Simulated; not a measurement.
# The CdS/CdSe superlattice along [001]: levels across the interface, part 2 of 3

Aim: core levels and layer-resolved states across the CdS/CdSe superlattice along [001]. Spin–orbit coupling is left out of the bands throughout.

DFT, LDA, plane-wave PAW, scalar-relativistic; PAW set soft_1.

So far: Starting point; Relaxation.

## Step 3: Bands by layer

The main run: states along the in-plane path, weighed by the side they lie on, with the projected DOS and the planar potential.

input.yaml

```yaml
crystal:
  lattice:
    - [4.2332865119, 0.0, 0.0]
    - [0.0, 4.2332865119, 0.0]
    - [0.0, 0.0, 22.8653815908]
  atoms:
    - { symbol: Cd, position: [0.0, 0.0, 0.0007092579] }
    - { symbol: S, position: [0.5, 0.0, 0.0598545821] }
    - { symbol: Cd, position: [0.5, 0.5, 0.1187831365] }
    - { symbol: S, position: [0.0, 0.5, 0.1776269624] }
    - { symbol: Cd, position: [0.0, 0.0, 0.236515289] }
    - { symbol: S, position: [0.5, 0.0, 0.2954036157] }
    - { symbol: Cd, position: [0.5, 0.5, 0.3542474416] }
    - { symbol: S, position: [0.0, 0.5, 0.413175996] }
    - { symbol: Cd, position: [0.0, 0.0, 0.4723213201] }
    - { symbol: Se, position: [0.5, 0.0, 0.5382704229] }
    - { symbol: Cd, position: [0.5, 0.5, 0.604309906] }
    - { symbol: Se, position: [0.0, 0.5, 0.6704362821] }
    - { symbol: Cd, position: [0.0, 0.0, 0.736515289] }
    - { symbol: Se, position: [0.5, 0.0, 0.802594296] }
    - { symbol: Cd, position: [0.5, 0.5, 0.8687206721] }
    - { symbol: Se, position: [0.0, 0.5, 0.9347601552] }
kpoints:
  mp_grid: { grid: [6, 6, 1] }
scf:
  occupations: { method: fermi_dirac, width: 0.02 }
  n_extra_bands: 21
hamiltonian:
  xc: lda
  pseudopotentials: { kind: paw, paw: { folder: soft_1 }, xc_functional: pbe }
output:
  forces: true
  stress: true
  write_potential: true
  volumetric_format: []
  dos:
    projected: true
    de: 0.05
    e_range: [-30, 12]
    nscf_kmesh: { grid: [10, 10, 2] }
    method: { smearing: { sigma: 0.1, scheme: gaussian } }
  eigenstates:
    kpoints:
      - [0.5, 0.5, 0.0]
      - [0.46428571, 0.46428571, 0.0]
      - [0.42857143, 0.42857143, 0.0]
      - [0.39285714, 0.39285714, 0.0]
      - [0.35714286, 0.35714286, 0.0]
      - [0.32142857, 0.32142857, 0.0]
      # [... 26 more points ...]
      - [0.5, 0.4, 0.0]
      - [0.5, 0.45, 0.0]
    e_range: [-8.0, 6.0]
    unfold:
      supercell_matrix: [[1, 0, 0], [0, 1, 0], [0, 0, 1]]
      layers: { axis: 3, edges: [0.11739, 0.29652, 0.61064, 0.79652] }
```

Run with:

```bash
$ dft run input.yaml --threads 4 --pin off --max-ram 11264MiB --backend cpu --events-out ev --progress --plain --runs-dir out
```

Numbers of over 12 decimals in the logs are rounded to 6 here.

Log:

```text
[...]
Crystal: 16 atoms, lattice volume = 409.764 Å³
Basis set: ecut = 420 eV, 7957 PW (Γ)
Bands: 145, of which v1, the nominal top of the filled ones, is band 124 counted from 1 (123 counted from 0)
Symmetry: 8 space group operations
[...]
k-points: 10 of 36
[...]
SCF iter   1: F=—  HF=-89966.482639 eV  |F-HF|=—  |Δ(HF+E_count)|=         —  Δρ=3.99e-2  dr2=6.77e0  ethr=3.10e-3  ⟨swp⟩=6.0  Hψ=5109  notcnv=0  defer=26
[...]
SCF iter   9: F=-89963.904822 eV  HF=-89963.904822 eV  |F-HF|=9.12e-9  |Δ(HF+E_count)|=   3.33e-7  Δρ=3.41e-6  dr2=6.11e-8  ethr=4.03e-11  ⟨swp⟩=15.4  Hψ=13428  notcnv=0
SCF 1 converged in 9 iterations: F = -89963.904822 eV  dr2 = 6.11e-8
[...]
NSCF: frozen V_eff on 42 k-points
[...]
SCF converged after 9 iterations
Free energy (F): -89963.904822 eV
[...]
Internal energy: -89963.904822 eV  (E = F + TS)
E sigma→0 (E₀):  -89963.904822 eV
Entropy (-TS):   -0.000000 eV (-0.000 meV/atom)
Fermi energy:    7.641287 eV
[...]
--- Forces (eV/Å), atoms counted from 1 ---
  atom   1  Cd     0.00000000    -0.00000000    -0.01456826
  atom   2  S     -0.00000000    -0.00000000    -0.01093508
  atom   3  Cd     0.00000000    -0.00000000     0.00354335
  atom   4  S     -0.00000000    -0.00000000     0.00345830
  atom   5  Cd     0.00000000    -0.00000000    -0.00000000
  atom   6  S     -0.00000000    -0.00000000    -0.00345830
  atom   7  Cd     0.00000000     0.00000000    -0.00354335
  atom   8  S     -0.00000000    -0.00000000     0.01093508
  atom   9  Cd     0.00000000     0.00000000     0.01456826
  atom  10  Se    -0.00000000    -0.00000000     0.01130590
  atom  11  Cd     0.00000000     0.00000000    -0.00421661
  atom  12  Se    -0.00000000    -0.00000000    -0.00430513
  atom  13  Cd     0.00000000    -0.00000000    -0.00000000
  atom  14  Se    -0.00000000    -0.00000000     0.00430513
  atom  15  Cd     0.00000000    -0.00000000     0.00421661
  atom  16  Se    -0.00000000    -0.00000000    -0.01130590
  max |Σ_I F_I| component: 4.28e-16 eV/Å
--- Stress (GPa, compression-positive) ---
       -0.764436       0.000000       0.000000
        0.000000      -0.764436       0.000000
        0.000000       0.000000      -0.004384
  P = ⅓ Tr σ = -0.5111 GPa (-5.111 kbar)
--- Band table (eV; the first three rows and the last of 10) ---
  k-point 0: bands = [... 120 lower, 6.9226, 7.3255, 7.3255, 7.3483, 7.9240, 9.3234, 9.3305, 10.2434, ... 17 higher]
  k-point 1: bands = [... 120 lower, 6.9641, 7.0294, 7.0651, 7.2523, 9.0540, 9.4960, 9.5065, 10.5906, ... 17 higher]
  k-point 2: bands = [... 120 lower, 6.6454, 6.6515, 6.8055, 7.0171, 9.8139, 9.8284, 10.0813, 10.0913, ... 17 higher]
  k-point 9: bands = [... 120 lower, 5.3576, 5.3576, 5.3956, 5.3962, 10.3920, 10.3920, 11.2010, 11.2010, ... 17 higher]
```

The job ended after 4 min (4 threads of Arm Neoverse V1, shared host; peak memory 2.5 GiB).

The column dr2 measures how far the density is from self-consistency, as an energy; F and HF (Harris–Foulkes) agree once it is small.

This step gave:

```yaml
gap_on_the_k_mesh: 0.5757 eV
zero_of_energy: valence-band maximum
share_of_occupied_states_in_no_projected_shell: 0.0113 of the occupied states in the window
```

A(k,E), total over k along the path and E. Zero: valence-band maximum.

Ten even steps from '0' (0.1 eV⁻¹) to '9' (16.1 eV⁻¹), each cell a mean:
```
33333234433211111123321111244542333
33444333442200001221000000012235433
54445652124322222200000001123433445
11222122212454444332222211344233211
11000000220012221112222233210000111
00000000002111011122211111000000000
00000000000101110100000000000000000
00000000000000000000000000000000000
00000000000000100000000000000000000
00000000002333333321100000000000000
00000013454333333334455555310000000
00002564322335554444445676676420000
56886432344553345443333312466578865
97544344454333432332211111112455579
01122233312210001212211000000001110
00012222221111111112011111111000000
55655443221110001122333333344566655
22110000000000000000012222221111122
00000000000000000000000000000000000
00000000000000000000000000000000000
11100000000000000000000000000000111
99999877665555555556678999999999999
```
Columns: k along the path (Å⁻¹) from 0 to 2.53; rows upwards: E (eV) from -7.41 to 5.50.

A(k,E), CdS middle over k along the path and E. Zero: valence-band maximum.

Values in eV⁻¹, 12 rows by 16 columns, each cell a mean:
```
1.46 1.48 1.30 1.33 0.96 0.47 0.34 0.40 0.67 0.57 0.35 0.43 0.86 1.21 1.48 1.46
0.96 0.97 1.06 0.79 1.13 1.12 0.81 0.92 0.59 0.39 0.35 0.34 0.84 1.26 0.99 0.94
0.25 0.18 0.14 0.33 0.45 0.54 0.89 0.73 0.69 0.80 0.85 0.85 0.43 0.06 0.16 0.25
0.02 0.02 0.02 0.03 0.13 0.39 0.34 0.39 0.36 0.11 0.07 0.07 0.03 0.02 0.02 0.02
0.02 0.02 0.02 0.03 0.04 0.11 0.23 0.15 0.05 0.04 0.03 0.03 0.03 0.02 0.02 0.02
0.03 0.04 0.08 0.51 0.86 0.99 1.00 0.97 0.89 0.80 0.46 0.37 0.20 0.06 0.04 0.03
0.53 1.07 1.43 1.14 1.09 1.28 1.32 1.34 1.23 1.51 2.00 2.04 1.95 1.35 1.11 0.54
2.14 1.59 1.20 1.33 1.29 1.24 1.26 1.24 1.15 0.65 0.27 0.33 0.56 1.26 1.55 2.13
0.16 0.36 0.76 0.82 0.80 0.51 0.47 0.51 0.73 0.60 0.56 0.42 0.46 0.43 0.23 0.16
1.27 1.09 0.70 0.36 0.12 0.07 0.06 0.07 0.17 0.60 0.87 1.02 1.00 1.04 1.25 1.28
0.09 0.09 0.08 0.07 0.06 0.05 0.05 0.05 0.05 0.07 0.08 0.08 0.08 0.08 0.09 0.09
1.77 1.73 1.54 1.34 1.21 1.10 1.12 1.11 1.13 1.29 1.53 1.73 1.72 1.73 1.76 1.77
```
Columns: k along the path (Å⁻¹) from 0 to 2.53; rows upwards: E (eV) from -7.41 to 5.50.

A(k,E), CdSe middle over k along the path and E. Zero: valence-band maximum.

Values in eV⁻¹, 12 rows by 16 columns, each cell a mean:
```
0.88 0.93 0.79 1.03 1.23 0.61 0.39 0.50 0.83 0.46 0.16 0.16 0.72 1.00 1.00 0.89
1.23 1.27 1.33 0.85 0.69 1.08 0.91 0.93 0.54 0.42 0.35 0.34 0.70 1.29 1.22 1.21
0.45 0.31 0.15 0.30 0.45 0.36 0.66 0.52 0.43 0.65 0.73 0.75 0.49 0.11 0.30 0.45
0.03 0.02 0.02 0.02 0.10 0.38 0.33 0.38 0.37 0.12 0.08 0.08 0.03 0.02 0.02 0.03
0.02 0.02 0.02 0.03 0.05 0.13 0.30 0.21 0.08 0.05 0.05 0.04 0.03 0.02 0.02 0.02
0.04 0.05 0.13 0.68 1.08 1.20 1.20 1.16 1.10 1.21 1.34 1.34 0.42 0.08 0.04 0.04
0.98 1.38 1.44 1.04 1.11 1.46 1.56 1.52 1.16 0.98 0.91 0.85 1.74 1.69 1.43 1.00
1.51 1.13 1.01 1.14 0.85 0.52 0.40 0.48 0.76 0.58 0.26 0.30 0.34 0.71 1.05 1.50
0.75 0.92 0.98 0.76 0.64 0.44 0.43 0.45 0.61 0.70 0.71 0.56 0.70 0.89 0.93 0.75
0.55 0.37 0.27 0.20 0.14 0.12 0.12 0.12 0.17 0.38 0.62 0.80 0.66 0.46 0.38 0.56
0.07 0.07 0.06 0.06 0.05 0.04 0.04 0.04 0.05 0.06 0.07 0.07 0.07 0.07 0.07 0.08
1.69 1.65 1.48 1.19 1.01 0.88 0.86 0.88 0.96 1.16 1.45 1.61 1.60 1.63 1.66 1.69
```
Columns: k along the path (Å⁻¹) from 0 to 2.53; rows upwards: E (eV) from -7.41 to 5.50.

Peaks of A(k,E) at the labelled points: for each region the eleven nearest the zero at most, each over 6 % of that point's highest, less those above the energy where the solved bands run out; weight and spread sum the levels within three half widths or 0.3 eV, so near peaks share levels. Peaks of the spectral function, the first 40 of 97 rows:

```tsv
point	weight on	E (eV)	A (1/eV)	weight near the peak	rms spread of levels (eV)
M	total	-4.55	13.24	5	0.092
M	total	-4.37	11.99	8	0.159
M	total	-4.19	13.46	5	0.09
M	total	-2.61	10.91	6	0.114
M	total	-2.37	18.79	12	0.159
M	total	-2.19	27.78	14	0.157
M	total	-1.99	18.8	10	0.107
M	total	3.05	8.163	2	0
M	total	3.89	22.53	6	0.021
M	total	4.51	10.69	4	0.067
M	total	4.61	10.62	4	0.067
M	CdS middle	-7.07	3.771	1.5	0.083
M	CdS middle	-6.99	3.726	1.5	0.083
M	CdS middle	-4.55	5.594	1.52	0.04
M	CdS middle	-2.61	3.746	1.854	0.117
M	CdS middle	-2.39	4.429	2.596	0.168
M	CdS middle	-2.19	3.821	2.252	0.164
M	CdS middle	-1.97	2.247	1.185	0.107
M	CdS middle	3.05	1.028	0.248	0
M	CdS middle	3.89	3.698	0.942	0.016
M	CdS middle	4.63	3.175	0.877	0.048
M	CdS middle	5.23	3.511	0.931	0.023
M	CdSe middle	-7.09	4.948	1.454	0.056
M	CdSe middle	-4.19	5.376	1.393	0.024
M	CdSe middle	-2.19	6.59	2.781	0.13
M	CdSe middle	-1.99	4.578	2.557	0.107
M	CdSe middle	3.05	1.935	0.477	0
M	CdSe middle	3.89	5.036	1.295	0.016
M	CdSe middle	4.51	1.322	0.508	0.068
M	CdSe middle	4.61	1.456	0.508	0.068
M	CdSe middle	5.23	2.254	0.58	0.019
Γ	total	-2.53	10.33	4	0.074
Γ	total	-2.39	10.49	4	0.074
Γ	total	-2.03	9.673	4	0.121
Γ	total	-1.79	9.634	4	0.121
Γ	total	-1.25	19.45	6	0.044
Γ	total	-0.57	10.6	4	0.072
Γ	total	-0.43	10.64	4	0.072
Γ	total	-0.01	12.32	3	0.011
Γ	total	0.57	4.428	1	0
```

The DOS has structure finer than the step of the table below, so its rows give means over 1 eV, whole bins alone (the curve runs from -14.5 to 6.07 eV). Peaks (eV: height): total -12.3: 40.5, -7.8: 131, -7.5: 132, -4.2: 18.7; Cd 4d -7.8: 123, -7.5: 130; S 3p -4.3: 6.05, -2.4: 6.38, -2.0: 7.45, -1.6: 8.17; Se 4p -4.1: 6.99, -1.8: 7.70, -1.5: 7.60, -1.0: 7.68; Se 4s -12.3: 21.9.

* holds the states left over by the projection beside any projected weight of its own. Table of DOS by E, zero at the valence-band maximum; means over each step; 7 of 8 lines; values in states/eV/cell:

```tsv
E (eV)	total	Cd 4d	S 3p	Se 4p	Se 4s	S 3s	Cd 5s
-14	0	0	0	0	0	0	0
-13	2.65	0.0956	0.00156	0.00316	1.46	0.593	0.487
-12	13.4	1.11	0.00759	0.00742	5.35	5.94	0.868
-11	0	0	0	0	0	0	0
-10	0	0	0	0	0	0	0
-9	0	0	0	0	0	0	0
-8	59.9	57.2	1.33	1.06	0.0348	0.0350	0.206
-7	20.1	18.8	0.121	0.105	0.359	0.446	0.216
-6	0	0	0	0	0	0	0
-5	1.52	0.0350	0.795	0.221	0.00789	0.0181	0.418
-4	10.6	0.475	3.15	3.40	0.153	0.195	3.09
-3	5.77	0.375	2.71	1.63	0.119	0.125	0.599
-2	14.9	0.782	6.76	6.11	0.0712	0.0776	0.373
-1	13.3	0.804	5.18	6.59	0.0280	0.0280	0.133
0	1.98	0.139	0.532	1.25	0.00180	0.00318	0.0103
1	0.134	0.00153	0.0146	0.0197	0.0119	0.0143	0.0695
2	1.14	0.00614	0.131	0.162	0.0673	0.0858	0.585
3	6.05	0.0173	0.614	0.653	0.169	0.223	2.54
4	9.82	0.0286	0.933	1.04	0.0988	0.125	3.31
5	9.68	0.0232	0.692	0.645	0.0142	0.0215	1.59
```

This run's widths, added to any smearing of the DOS itself: Gaussian 0.6 eV, Lorentzian 0.1 eV plus 0.05 an eV of depth. The intensity by binding energy, zero at the valence-band maximum; values in % of the maximum within 13 eV:

```tsv
binding energy (eV)	21.2 eV	60 eV	1486.7 eV	8047.8 eV	9251.7 eV
-1	0.674	0.188	0.243	0.371	0.397
0	6.94	0.643	1.30	2.44	2.62
1	36.1	2.80	6.00	11.4	12.3
2	35.8	2.98	5.99	11.6	12.6
3	13.2	1.75	2.96	6.48	7.26
4	18.3	2.28	4.55	13.1	15.1
5	5.50	1.97	2.42	4.27	4.73
6	5.22	4.79	4.89	5.35	5.46
7	40.5	41.1	41.4	43.1	43.5
8	78.1	77.1	77.1	76.8	76.8
9	7.57	7.44	7.54	8.02	8.13
10	2.19	2.20	2.40	3.41	3.65
11	1.06	1.30	1.90	5.07	5.81
12	-	2.67	6.91	29.5	34.8
13	-	1.34	3.64	16.8	20.0
14	-	0.439	0.821	2.97	3.48
```

Maxima picked by a test of local sharpness, so broad peaks and shoulders can be missing; peaks within 0.45 eV of a curve's cut are left out. Valence peaks, by row:

```tsv
photon energy (eV)	binding energy (eV)	height (% of the maximum within 13 eV)	main shell	its share (%)
21.2	7.704	100	Cd 4d	94.58
21.2	4.154	19.36	Se 4p	60.41
21.2	1.504	39.94	Se 4p	62.45
60	7.654	100	Cd 4d	99.75
1487	12.3	8.485	Se 4s	39.53
1487	7.654	100	Cd 4d	98.99
1487	4.154	4.753	Cd 4d	35.01
8048	12.35	38.44	Se 4s	63.21
8048	7.654	100	Cd 4d	96.38
8048	4.154	13.8	Cd 5s	47.74
8048	1.554	12.47	Se 4p	66.56
9252	12.35	45.54	Se 4s	64.74
9252	7.654	100	Cd 4d	95.79
9252	4.154	15.97	Cd 5s	51.31
9252	1.604	13.48	Se 4p	66.48
```

The planar mean, electrostatic potential oscillates, so the rows of the table below give means over windows of 1 Å about each position, cut where the curve ends. Its maxima inside the range that stand out by 2 % of the span (Å: eV): 0.6: -1.32, 2.1: -1.34, 3.3: -1.35, 4.9: -1.33, 6.0: -1.36, 7.6: -1.33, 8.6: -1.34, 10.3: -1.32, 12.3: 0.8, 15.3: 0.784, 18.3: 0.769, 21.4: 0.775. Its minima: 1.4: -2.25, 2.7: -1.95, 4.0: -2.25, 5.4: -1.94, 6.7: -2.25, 8.1: -1.93, 9.4: -2.26, 10.7: -1.91, 13.9: -1.90, 16.9: -1.91, 19.9: -1.91.

From the valence-band maximum. Table of planar mean, electrostatic potential by z; means over each step:

```tsv
z (Å)	planar mean, electrostatic potential (eV)
0	-1.68
1	-1.92
2	-1.75
3	-1.66
4	-2.12
5	-1.67
6	-1.70
7	-2.03
8	-1.66
9	-1.87
10	-1.78
11	-1.48
12	0.117
13	-0.547
14	-1.47
15	0.0860
16	-0.507
17	-1.49
18	0.0517
19	-0.459
20	-1.50
21	0.0241
22	-0.420
```

The intensity has structure finer than the step of the table below, so its rows give means over 1 eV, whole bins alone (the curve runs from -14.5 to 1.47 eV). Peaks (eV: height): S K-beta -1.6: 99.9; S K-beta, E along x -4.3: 49.6, -1.7: 101; S K-beta, E along y -4.3: 49.6, -1.7: 101; S K-beta, E along z -1.6: 98.9; S L2,3 -12.2: 99.7.

Shapes are the site's partial DOS without matrix elements, which overweights lines from ligand s bands. Intensity against emission energy less the core level's binding energy, zero at the valence-band maximum; means over each step; 7 of 10 lines; values in % of the unpolarised maximum:

```tsv
emission energy less the core level's binding energy (eV)	S K-beta	S K-beta, E along x	S K-beta, E along y	S K-beta, E along z	S L2,3	Se K-beta valence	Se K-beta valence, E along x
-14	0.408	0.415	0.415	0.393	4.78	1.96	1.96
-13	0.545	0.554	0.554	0.527	29.9	2.44	2.43
-12	0.725	0.741	0.741	0.695	66.5	3.10	3.09
-11	0.968	0.998	0.998	0.907	9.49	4.11	4.10
-10	1.60	1.66	1.66	1.46	2.76	5.91	5.89
-9	4.04	4.28	4.28	3.56	1.47	9.39	9.35
-8	13.2	13.9	13.9	11.8	2.26	14.2	14.1
-7	7.83	8.07	8.07	7.35	6.66	16.4	16.3
-6	6.36	6.65	6.65	5.77	1.02	20.8	20.7
-5	21.7	23.4	23.4	18.3	0.993	34.6	34.5
-4	42.2	43.6	43.6	39.5	3.41	53.6	53.5
-3	52.7	52.3	52.3	53.5	2.52	71.2	71.1
-2	93.8	94.3	94.3	92.8	1.61	94.0	93.8
-1	76.2	72.4	72.4	83.7	0.707	92.1	92.3
0	21.5	19.0	19.0	26.4	0.192	58.0	58.5
```

Shapes are the site's partial DOS without matrix elements, which overweights lines from ligand s bands. Emission peaks, by row:

```tsv
line	energy (eV)	height (%)
S K-beta	-7.854	16.15
S K-beta	-4.254	46.99
S K-beta	-1.654	100
S K-beta, E along x	-7.854	16.93
S K-beta, E along x	-4.304	49.82
S K-beta, E along x	-1.704	100.7
S K-beta, E along y	-7.854	16.93
S K-beta, E along y	-4.304	49.82
S K-beta, E along y	-1.704	100.7
S K-beta, E along z	-7.854	14.59
S K-beta, E along z	-4.104	42.35
S K-beta, E along z	-1.604	98.99
S L2,3	-12.25	100
S L2,3	-7.104	10.04
Se K-beta valence	-1.504	100
Se K-beta valence, E along x	-1.504	99.92
Se K-beta valence, E along y	-1.504	99.92
Se K-beta valence, E along z	-1.554	100.2
Se L3-N1	-12.4	100
Se L3-N1	-7.254	9.312
```

Table of broadened DOS, unweighted empty DOS by E, zero at the valence-band maximum; read off at these points:

E (eV), broadened DOS, unweighted empty DOS (states/eV/cell) and a bar:
```
    -0.93        0.0 
    -0.63        0.0 
    -0.33        0.0 
    -0.03        0.0 
     0.27        0.0 
     0.57        0.0 
     0.87        0.1 
     1.17        0.2 #
     1.47        0.4 #
     1.77        0.6 ##
     2.07        1.3 ###
     2.47        2.9 ########
     2.77        4.6 ############
     3.07        6.3 #################
     3.37        9.0 ########################
     3.67       10.9 #############################
     3.97        9.9 ##########################
     4.27        8.3 ######################
     4.57        7.7 #####################
     4.87        8.5 #######################
     5.17       10.6 ############################
     5.47       11.2 ##############################
```

Recipe: projected DOS times atomic cross section and asymmetry factor (linear light, 54.7° from the polarisation), occupied states only, Fermi edge at 77 K, a Lorentzian width of 0.1 eV growing by 0.05 eV per eV of binding energy, and a resolution of 0.6 eV. Curves are cut 10 eV under the photon energy, above any shell that the free atom's threshold puts out of reach, or at the lower edge of the window: 11.2 eV at 21.2 eV, 14.6 eV at 60 eV, 14.6 eV at 1486.7 eV, 14.6 eV at 8047.8 eV and 14.6 eV at 9251.7 eV. A star in tables and legends marks shells that hold the states left over by the projection (1.1 % of the filled ones), a stand-in for orbitals that the files don't project on. Matrix elements of the solid and inelastic losses aren't modelled, nor non-dipole terms, which matter above 3 keV.

Share of each shell in the spectrum's area (%), by photon energy:

```tsv
shell	21.2 eV	60 eV	1486.7 eV	8047.8 eV	9251.7 eV
Cd 5s	0.0	0.1	1.0	6.0	7.0
Cd 4d	54.0	96.1	84.6	57.8	53.8
S 3s	0.0	0.8	3.0	7.5	8.0
S 3p	15.9	2.1	2.2	1.2	1.1
Se 4s	0.0	0.4	3.4	16.9	19.3
Se 4p	29.8	0.5	5.8	10.3	10.5
```

Regions along c: CdS middle from 2.7 to 6.8 Å, CdSe middle from 14.0 to 18.2 Å.

The largest force component on a free atom is 0.015 eV/Å, so the atoms are at rest for these settings too.

(Continued in part 3 of 3.)

[Logs are printed without paths, hosts, clocks, repeated set-up lines and the standing remarks that a program may print on its own settings, such as how far it seeks lower states.]

[Hosts, paths, dates, database ids (printed as entryN), source tags and the programs' standing remarks are cut or masked in the printed files.]

[Maps of the electrostatic potential energy from the program leave out the sawtooth potential of an applied field or a dipole correction, so their vacuum need not be flat; work functions include it.]
